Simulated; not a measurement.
# Br_S in Al2HgS4 (I-4), charge −1, part 2 of 2

Aim: the structure, spin and electronic states of Br_S in Al2HgS4 (I-4) with charge −1. The model is a cell of 56 host atoms with 1 S taken out and 1 Br put in.

Plane-wave PAW DFT, PBEsol; relaxation and single points of a defect supercell at fixed charge in a uniform background.

So far: Starting point; Relaxing the atoms, PBEsol.

## Step 3: Single point on the relaxed structure

Level of this step: plane-wave PAW DFT, PBEsol; single point of a charged defect supercell on the structure relaxed with PBEsol.

This run also reports how far each state near the gap is spread.

qm1.point/input.yaml

```yaml
crystal:
  checkpoint: "../qm1.relax.run"
  host: checkpoint
total_charge: -1
basis:
  ecutwfc: 420
  xc_grid: 2
hamiltonian:
  xc: pbesol
kpoints:
  mp_grid: { grid: [1, 1, 1] }
scf:
  occupations: { method: fixed }
  max_iter: 60
output:
  forces: true
  eigenvalues: true
  charged_corrections:
    epsilon: [6.12, 6.12, 5.71]
    static_epsilon: [10.48, 10.48, 9.47]
    defect_position: [0.572681, 0.29873, 0.506774]
  eigenstates: { localisation: true }
  populations: true
  band_densities: [{ bands: [v1, v1] }, { bands: [c1, c1] }]
  write_density: true
  write_potential: true
  volumetric_format: npy
  elf: true
checkpoint:
  read: "../qm1.relax.run"
  write: "../qm1.point.run"
  compress: false
  write_wavefunctions: false
  write_every: 100000
```

On the command line:

```console
dft run input.yaml --threads 4 --pin off --max-ram 6594MiB --backend cpu --events-out ev --progress --plain --runs-dir out
```

Numbers of over 12 decimals in the logs are rounded to 6 here.

What it wrote:

```text
[...]
crystal.checkpoint: the structure is that of <dir>, a `relax` run, at its step 9: its result, under pbesol at a charge of -1 e; 56 atoms read, 0 with a starting moment; crystal.structure_sha256 for this input is
[...]
Crystal: 56 atoms, lattice volume = 1238.615 Å³
Basis set: ecut = 420 eV, 24211 PW (Γ), exchange–correlation on 180×180×180 points (8 copies of the dense FFT grid, shifted against one another)
Bands: 257, of which v1, the nominal top of the filled ones, is band 201 counted from 1 (200 counted from 0)
Symmetry: 1 space group operations
[...]
k-points: 1
[...]
Stability of the state it starts from, as read at its close in the unpolarized treatment: not read negative (Ritz values of 1 − χ₀K, real part plus size of imaginary part, from 1.1 to 1.4, by its mixing steps under no symmetry)
[...]
SCF iter   1: F=—  HF=-147942.874406 eV  |F-HF|=—  |Δ(HF+E_count)|=         —  Δρ=1.85e-6  dr2=7.68e-8  ethr=6.04e-11  ⟨swp⟩=3.0  Hψ=624  notcnv=0
[...]
SCF iter   2: F=-147942.874406 eV  HF=-147942.874406 eV  |F-HF|=1.08e-8  |Δ(HF+E_count)|=   3.87e-9  Δρ=9.10e-7  dr2=1.97e-8  ethr=1.91e-11  ⟨swp⟩=8.0  Hψ=1372  notcnv=0
SCF 1 converged in 2 iterations: F = -147942.874406 eV  dr2 = 1.97e-8
[...]
SCF converged after 2 iterations
Free energy (F): -147942.874406 eV
[...]
Internal energy: -147942.874406 eV  (E = F + TS)
E sigma→0 (E₀):  -147942.874406 eV
Fermi energy:    7.091536 eV
[...]
--- Forces (eV/Å), atoms counted from 1 ---
  atom   1  Al     0.00575259     0.00635245     0.00537498
  atom   2  Al    -0.00185361     0.00411331     0.00518856
  [... 3 atoms left out ...]
  atom   6  S     -0.00019117    -0.00141260    -0.00350076
  [... 7 atoms left out ...]
  atom  14  S      0.00399096    -0.00109578    -0.00210522
  [... 6 atoms left out ...]
  atom  21  S     -0.00385588     0.00127012     0.00163167
  [... 11 atoms left out ...]
  atom  33  S     -0.00346137     0.00163069    -0.00215793
  [... 2 atoms left out ...]
  atom  36  Al    -0.00382055    -0.00026922    -0.00146939
  atom  37  Al     0.00242966    -0.00267500     0.00190081
  [... 1 atom left out ...]
  atom  39  Br     0.00014300     0.00463179    -0.00138316
  [... 1 atom left out ...]
  atom  41  S     -0.00861110    -0.00277681     0.00196386
  atom  42  S      0.00057146     0.00253603    -0.00046940
  [... 9 atoms left out ...]
  atom  52  Hg    -0.00836528    -0.00265496     0.00175182
  [... 4 atoms left out ...]
  max |Σ_I F_I| component: 6.30e-6 eV/Å
[...]
F Makov-Payne    = n/a  (the rows are of the electrons' constant alone; dft place-levels tells what screens the charge)
[...]
--- Band table (eV) ---
[...]
--- Löwdin populations: 56 sites ---
  site symbol       q [e]
     0     Al      2.4845
     1     Al      2.4669
  [... 3 atoms left out ...]
     5      S      6.4624
  [... 7 atoms left out ...]
    13      S      6.4401
  [... 6 atoms left out ...]
    20      S      6.4639
  [... 11 atoms left out ...]
    32      S      6.4412
  [... 2 atoms left out ...]
    35     Al      2.4866
    36     Al      2.4809
  [... 1 atom left out ...]
    38     Br      7.0550
  [... 1 atom left out ...]
    40      S      6.4456
    41      S      6.4434
  [... 9 atoms left out ...]
    51     Hg     18.9974
  [... 4 atoms left out ...]
  spilling = 0.009668 (of n_electrons = 402.000000)
--- Band densities, each state counted as filled ---
  window                                       electrons  max residual (eV)  cut levels
  bands: [v1, v1]                               2.000000             3.5e-9           0
  bands: [c1, c1]                               2.000000             2.6e-5           0
```

Run time: 3 s. Hardware: 4 threads of AMD EPYC 9R45, shared host; peak memory 1.5 GiB.

States next to the filling edge at the first k-point, on the run's own zero (eigenstates.tsv). The participation number counts the atoms that a state is spread over, of 56; bands count from 0.

```
spin  band  energy (eV)  occupation  participation  largest share on  share
both   195        4.879        2.00           29.3               S11   0.08
both   196        4.918        2.00           27.0               S25   0.10
both   197        4.936        2.00           29.8               S56   0.08
both   198        4.968        2.00           39.3               S48   0.05
both   199        4.981        2.00           40.7               S25   0.04
both   200        7.091        2.00           42.2              Hg52   0.05
both   201        7.575        0.00           29.6              Hg52   0.09
both   202        7.632        0.00           32.3              Hg45   0.08
both   203        7.829        0.00           37.2              Hg38   0.06
both   204        8.317        0.00           44.3              Hg52   0.06
both   205        8.585        0.00           52.3              Al30   0.03
```

Under PBEsol at the zone centre alone, the highest filled state is spread over 42 of 56 atoms, and the lowest empty one, 0.48 eV above it, is spread over 30 of 56 atoms.

Löwdin populations of the atoms near the centre, and their excess over far atoms of the same element, which can also hold differences between inequivalent host sites (the log counts sites from 0):

```
atom  distance from the centre (Å)  electrons  excess
Br39                          0.09      7.055       -
Al36                          2.47      2.487   0.004
Al37                          2.49      2.481  -0.002
Hg52                          3.13     18.997   0.080
 S33                          3.57      6.441  -0.010
  S6                          3.58      6.462   0.011
 S41                          3.58      6.446  -0.006
 S21                          3.60      6.464   0.012
```

Smooth density of the highest filled band in the ab plane at fractional z = 0.501, through the centre, with atoms of S and Al and Hg and Br within 0.45 Å of it.

Values in units of 1e-2 Å⁻³, 13 rows by 16 columns, each cell a mean:
```
0.6 0.6 0.3 0.1 0.1 0.1 0.2 0.6 0.9 0.7 0.3 0.2 0.1 0.0 0.2 0.3
0.2 0.3 0.1 0.2 0.2 0.2 0.2 0.1 0.3 0.3 0.1 0.2 0.3 0.2 0.1 0.1
0.3 0.6 0.1 0.1 0.4 0.4 0.2 0.1 0.5 0.7 0.1 0.2 0.4 0.3 0.2 0.0
0.1 0.2 0.2 0.3 0.1 0.2 0.3 0.2 0.2 0.2 0.2 0.3 0.1 0.2 0.1 0.1
0.2 0.2 0.3 0.3 0.2 0.3 0.3 0.4 0.5 0.4 0.3 0.3 0.1 0.1 0.1 0.2
0.4 0.3 0.3 0.4 0.3 1.6 0.2 1.5 1.5 0.9 0.3 0.2 0.1 0.9 0.1 0.6
1.4 0.6 0.3 0.2 0.1 0.3 0.1 0.6 0.7 0.8 0.3 0.1 0.1 0.2 0.1 0.6
0.2 0.3 0.2 0.2 0.2 0.1 0.1 0.2 0.2 0.2 0.1 0.1 0.1 0.1 0.2 0.3
0.5 0.9 0.1 0.2 0.4 0.3 0.2 0.1 0.1 0.2 0.1 0.2 0.4 0.3 0.2 0.0
0.1 0.1 0.1 0.2 0.2 0.3 0.2 0.1 0.0 0.1 0.1 0.3 0.2 0.5 0.3 0.1
0.2 0.2 0.3 0.4 0.1 0.1 0.1 0.1 0.1 0.1 0.2 0.3 0.1 0.1 0.2 0.2
0.5 0.3 0.2 0.2 0.2 0.7 0.1 0.5 0.4 0.2 0.2 0.2 0.2 0.7 0.2 0.6
1.2 0.5 0.3 0.1 0.1 0.7 0.2 0.8 1.0 0.5 0.3 0.2 0.1 0.8 0.2 0.6
```
Columns run along a (12.8 Å), rows up along b (12.8 Å). Atoms in or near the plane, at fractional coordinates: S at (0.29, 0.07), Al at (0.25, 0.25), Hg at (0.00, 0.00), S at (0.07, 0.29), S at (0.29, 0.57), Al at (0.25, 0.75), Hg at (0.00, 0.50), S at (0.07, 0.80), S at (0.80, 0.06), Al at (0.77, 0.24), Hg at (0.50, 0.99), Br at (0.57, 0.30), S at (0.79, 0.56), Al at (0.75, 0.75) and more.

Smooth density of the lowest empty band in the ab plane at fractional z = 0.501, through the centre, with atoms of S and Al and Hg and Br within 0.45 Å of it.

Ten steps, logarithmic in the rise over the least value, from '0' (0.00 × 1e-2 Å⁻³) to '9' (8.28 × 1e-2 Å⁻³), each cell a mean:
```
754542100122200103541322100012201334
334431001223220011112221000012210133
122100012334332100122210001222211001
222322234455443221101100012343322112
332333334455443222320000123444432222
013321111234432101100100122234432110
024442100133210001112210011223321000
123444320133201234433210001222210000
223344443145303455554321100011000001
333334566546524535566532211100000112
233334456615633559957643211100011111
632333333225522547746653100011000014
431222111012310355556542000112100002
111210000012210024454321000122221000
011100001222221000111100012333332100
000000123344332111110111223444443221
110001233454432211110012233455543322
001100222244432100001210112234443211
012210011233321000012321000113332000
112210000122210000012232210022210001
332221110001000001122223332113200133
554322222200000122333333345423301455
455532112100001111244333334413312444
965542100012101115633332221024412427
```
Columns run along a (12.8 Å), rows up along b (12.8 Å). Atoms in or near the plane, at fractional coordinates: S at (0.29, 0.07), Al at (0.25, 0.25), Hg at (0.00, 0.00), S at (0.07, 0.29), S at (0.29, 0.57), Al at (0.25, 0.75), Hg at (0.00, 0.50), S at (0.07, 0.80), S at (0.80, 0.06), Al at (0.77, 0.24), Hg at (0.50, 0.99), Br at (0.57, 0.30), S at (0.79, 0.56), Al at (0.75, 0.75) and more.

ELF in the ab plane at fractional z = 0.501, through the centre, with atoms of S and Al and Hg and Br within 0.45 Å of it. It is the smooth field of the valence electrons, not physical close to the nuclei.

Ten even steps from '0' (0.02) to '9' (0.89), each cell a mean:
```
655421002466642246654320002466652245
333220000000000123443220000001100123
455431000000000013444431000000000013
988886421211000026898876311111000037
951499830122100037951489830122100037
985599930002210016984489940002210026
689887620001110002689888730001110003
123432247886310111123442236886410000
000000269999631233211000158999741111
321000378646862355543100278756873233
542100279723883357754310279722784245
754310047988973245654310048988983356
655320002466642123433210003567642245
333220000000000001111100000001100123
455431000000000015788752000000000013
888886421111000037976797411111000026
951389830122100027830179741122210037
985589940002210015885489860001210016
688887630001110001589987541000110002
124432236886410000013432136776420000
000000158999741011000000158999841111
321000378746873233211000379746873233
543100279722884245432100279722884245
764310048988973356654210048988983356
```
Columns run along a (12.8 Å), rows up along b (12.8 Å). Atoms in or near the plane, at fractional coordinates: S at (0.29, 0.07), Al at (0.25, 0.25), Hg at (0.00, 0.00), S at (0.07, 0.29), S at (0.29, 0.57), Al at (0.25, 0.75), Hg at (0.00, 0.50), S at (0.07, 0.80), S at (0.80, 0.06), Al at (0.77, 0.24), Hg at (0.50, 0.99), Br at (0.57, 0.30), S at (0.79, 0.56), Al at (0.75, 0.75) and more.

From the caveats of place-levels on the PBEsol run of this state at the zone centre alone, each cut to its opening words:

- charge −1: how wide its charge is, is not read beside other atoms or cores, and a band state would take no correction
- charge −1: its only k-point is the zone centre, where a defect's energies can be off by tenths of an eV or more
- charge −1: its displacements don't fall off away from the defect: farther atoms stand 0.035 Å off the host's places

## Step 4: Results

- charge: −1
- total moment: none, the run has no spin polarisation
- energy gained in the first finished relaxation of this state as set up: 1.25 eV, from the randomly displaced start
- largest displacement from the ideal sites: 0.61 Å
- neighbours of Br39: Al 2.48, Al 2.48, Hg 3.06, S 3.61, S 3.62, S 3.62, S 3.63, S 3.68 Å
- move of Br39 off its site: 0.09 Å
- highest filled state at the first k-point: spread over 42 of 56 atoms
- lowest empty state at the first k-point: 0.48 eV above it, spread over 30 of 56 atoms

At charge −1 the cell relaxes by 1.25 eV from its start (a figure that depends in part on that start) in its first finished relaxation; after the last one (PBEsol) atoms stand up to 0.61 Å from the ideal sites; at the first k-point the highest filled state is spread over 42 of 56 atoms and the lowest empty one lies 0.48 eV above it. place-levels (PBEsol) holds charge −1 at 0 μB, and puts (0/−1) at 2.15 eV above the valence top, with a gap of 2.14 eV. The energy fell by 1.250 eV from the randomly displaced start; against the sites as typed, Hg52 ends farthest off, by 0.61 Å, once the mean shift is taken out. Limits: sampling at the zone centre alone can move energies of charged and open-shell states by tenths of an eV or more in cells of this size; PBEsol makes the gap too small and tends to spread out bound carriers; spin–orbit coupling, which can matter with heavy atoms, is left out.

[Logs are printed without paths, hosts, clocks, repeated set-up lines and the standing remarks that a program may print on its own settings, such as how far it seeks lower states.]

[Hosts, paths, dates, database ids (printed as entryN), source tags and the programs' standing remarks are cut or masked in the printed files.]

[A defect's name tells the site on which it was built; relaxed atoms can leave that site.]

[For some hosts the program warned that the k-mesh of the response run may be too coarse for force constants and the static dielectric constant; such warnings are not shown here.]
